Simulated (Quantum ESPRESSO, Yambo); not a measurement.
# TePb (Fm-3m): Bethe-Salpeter spectra with Yambo, part 2 of 2

Wanted: excitons and ε₂ of TePb (Fm-3m), with cost.

Quantum ESPRESSO 7.5 and Yambo 5.3.0; PBE and many-body steps on it, plane waves. Known limits of the many-body steps: not at the basis limit; model gap, bands may invert with spin-orbit coupling; mesh may overstate the screening; no spin-orbit coupling; coarse k mesh; bindings not settled in the k mesh.

So far. Step 10 (Finite momentum (q 3)): The lowest state lies at 2.155 eV.

## (13) Empty states on the mesh, 6×6×6 mesh, 61 bands

This step: Quantum ESPRESSO 7.5; DFT, PBE, plane waves, norm-conserving pseudopotentials.

Input file pw.in:

```
&control
  calculation = 'nscf'
  prefix = 'x'
  outdir = 'o'
  pseudo_dir = 'pseudo'
/
&system
  ibrav = 0
  nat = 2
  ntyp = 2
  ecutwfc = 88.0
  nbnd = 61
  force_symmorphic = .true.
/
&electrons
  conv_thr = 1e-9
  electron_maxstep = 80
  diago_full_acc = .true.
  diago_thr_init = 5e-6
/
ATOMIC_SPECIES
  Te 127.6 Te.upf
  Pb 207.2 Pb.upf
CELL_PARAMETERS angstrom
  -0.0000000000 3.2310000000 3.2310000000
  3.2310000000 0.0000000000 3.2310000000
  3.2310000000 3.2310000000 0.0000000000
ATOMIC_POSITIONS crystal
  Te 0.5000000000 0.5000000000 0.5000000000
  Pb 0.0000000000 0.0000000000 0.0000000000
K_POINTS automatic
  6 6 6 0 0 0
```

On the command line:

```console
OMP_NUM_THREADS=1 mpirun -n 4 pw.x -nk 4 -in pw.in > pw.out
```

The job ended after 7.4 s (4 MPI ranks of Intel Xeon 6975P-C (Granite Rapids), shared host; peak memory 0.44 GiB; 29 s of CPU time).

Numbers from this step:

| Quantity | Value |
| --- | --- |
| gap | 0.7378 eV |
| k of the valence top | 0, 0, -0.5 |
| k of the conduction bottom | 0, 0, -0.5 |
| least direct gap | 0.7378 eV |
| k points computed | 16 |
| lowest point of the top converged band, above the valence top | 30.79 eV |

On this mesh the gap is 0.738 eV.

## (14) Conversion and set-up

This step: Yambo 5.3.0; conversion and set-up on PBE, plane waves, norm-conserving pseudopotentials.

On the command line:

```console
(cd o/x.save; p2y > p2y.log; mv SAVE ../..); yambo > setup.log
```

## (15) k mesh (6×6×6)

This step: Bethe-Salpeter equation on PBE with a scissors shift, plane waves, norm-conserving pseudopotentials.

Input file bse12.in:

```
optics
bss
bse
em1s
dipoles
rim_cut
RandQpts= 1000000
RandGvec= 1 RL
Chimod= "HARTREE"
BSKmod= "SEX"
BSEmod= "resonant"
BSSmod= "d"
BSENGexx= 30 Ry
BSENGBlk= 4 Ry
% BSEQptR
 1 | 1 |
%
% BSEBands
 21 | 29 |
%
% BEnRange
 0 | 4 | eV
%
% BDmRange
 0.1 | 0.1 | eV
%
BEnSteps= 81
% BLongDir
 1 | 0 | 0 |
%
% BndsRnXs
 1 | 61 |
%
NGsBlkXs= 4 Ry
% LongDrXs
 1 | 1 | 1 |
%
% KfnQP_E
 0.165 | 1.0 | 1.0 |
%
WRbsWF
```

On the command line:

```console
OMP_NUM_THREADS=1 mpirun -n 4 yambo -F bse12.in -J bse12 -C bse12 > bse12.log
```

Numbers from this step:

```yaml
transitions_in_the_window: 3888
direct_gap_of_the_transition_levels: 0.9028 eV
lowest_state: 0.8576 eV
first_strong_exciton_over_a_fiftieth_of_the_strongest_listed: 0.8581 eV
binding_of_the_lowest_state_below_the_direct_gap: 0.04520 eV
coulomb_term_of_one_mesh_cell: 0.05998 eV
```

The binding is 0.75 times the screened Coulomb term of one mesh cell (0.06 eV), so it is not shown settled.

The lowest state lies at 0.858 eV, 0.045 eV under the direct gap.

The window of bands is narrower than in the first exciton run, so this row is not like for like with it.

The program warns that the window of bands cuts a degenerate level, which breaks the symmetry of states and spectrum.

## (16) The runs together

| run | mesh | transitions | broadening (eV) | direct gap (eV) | lowest state (eV) | binding (eV) | mesh cell's term (eV) | tallest peak (eV) | height |
| --- | --- | --- | --- | --- | --- | --- | --- | --- | --- |
| excitons | 4×4×4 | 1344 | 0.1 | 0.903 | 0.868 | 0.034 | 0.066 | 1.40 | 107 |
| levels from G0W0 | 4×4×4 | 1152 | 0.1 | 0.903 | 0.869 | 0.034 | 0.066 | 1.40 | 104 |
| triplet (no exchange term) | 4×4×4 | 1152 | 0.1 | 0.903 | 0.841 | 0.062 | 0.066 | - | - |
| beyond Tamm-Dancoff | 4×4×4 | 1152 | 0.1 | 0.903 | 0.867 | 0.036 | 0.066 | 1.40 | 104 |
| finite momentum (q 2) | 4×4×4 | 1152 | 0.1 | - | 1.520 | - | - | 3.60 | 38 |
| finite momentum (q 3) | 4×4×4 | 1152 | 0.1 | - | 2.155 | - | - | - | - |
| RPA with local fields (no direct term) | 4×4×4 | 1344 | 0.1 | 0.903 | - | - | - | 1.45 | 95.7 |
| k mesh (6×6×6) | 6×6×6 | 3888 | 0.1 | 0.903 | 0.858 | 0.045 | 0.060 | 2.00 | 107 |

## (17) What came out

* excitons: lowest state 0.868 eV (not settled in the k mesh)
* levels from G0W0: lowest state 0.869 eV (not settled in the k mesh)
* triplet (no exchange term): lowest state 0.841 eV (not settled in the k mesh)
* beyond Tamm-Dancoff: lowest state 0.867 eV (not settled in the k mesh)
* finite momentum (q 2): lowest state 1.520 eV (not settled in the k mesh)
* finite momentum (q 3): lowest state 2.155 eV (not settled in the k mesh)
* RPA with local fields (no direct term): tallest peak 1.4 eV
* k mesh (6×6×6): lowest state 0.858 eV (not settled in the k mesh)

What this shows: On the 4×4×4 mesh the lowest exciton lies at 0.868 eV, 0.034 eV below the direct gap; one cell of the mesh carries a screened Coulomb term of 0.07 eV, so this binding is not shown settled. Levels from G0W0, against «excitons (4×4×4)»: the lowest state stays within 0.01 eV (keys changed: BSEBands, KfnQP_E, BEnSteps, BEnRange and the band window). Triplet (no exchange term), against «excitons (4×4×4)»: the lowest state moves by −0.027 eV (keys changed: BSEBands, BSENGexx, BEnSteps, BEnRange and the band window). Triplets are dark. Beyond Tamm-Dancoff, against «excitons (4×4×4)»: the lowest state stays within 0.01 eV (keys changed: BSEBands, BSEmod, BEnSteps, BEnRange and the band window). Finite momentum (q 2), against «excitons (4×4×4)»: the lowest state moves by +0.652 eV (keys changed: BSEBands, BSEQptR, BEnSteps, BEnRange and the band window). Finite momentum (q 3), against «excitons (4×4×4)»: the lowest state moves by +1.287 eV (keys changed: BSEBands, BSEQptR, BEnSteps, BEnRange and the band window). RPA with local fields (no direct term), against «excitons (4×4×4)»: the tallest peak goes from 1.40 eV to 1.45 eV (keys changed: BSKmod, BSSmod and BSHayTrs). k mesh (6×6×6), against «excitons (4×4×4)»: the lowest state moves by −0.011 eV (keys changed: BndsRnXs, NGsBlkXs, BSEBands, BSENGBlk, BEnSteps, BEnRange, the mesh and the band window). A rigid shift treats all transitions alike. In the G0W0 table the openings from the upper filled bands to the empty bands at the same k run from +0.16 to +0.86 eV (median +0.45), where the shift is +0.17 eV, so peaks stand off by such differences. Lines within a few meV of each other can be one level split by numerical noise, or distinct levels. Screening is static and electronic alone, and only transitions inside the band window count. Where an edge is built on 6p states of lead, bismuth or thallium, scalar-relativistic gaps usually stand too wide, by a few tenths to over one eV. The RPA ε∞ on this mesh reaches over 25; with a narrow direct gap a coarse mesh can overstate it, and the correction is then too small. The many-body steps are scalar-relativistic: spin-orbit coupling is not in them.

[Paths, hosts, dates, memory and timing lines, banners, echoed tables and standing remarks are left out of the program output.]

[Logs are printed without paths, hosts, clocks, repeated set-up lines and the standing remarks that a program may print on its own settings, such as how far it seeks lower states.]

[Runs of the session that timed out or met a known fault of the program may be left out.]

[Hosts, paths, dates, database ids (printed as entryN), source tags and the programs' standing remarks are cut or masked in the printed files.]
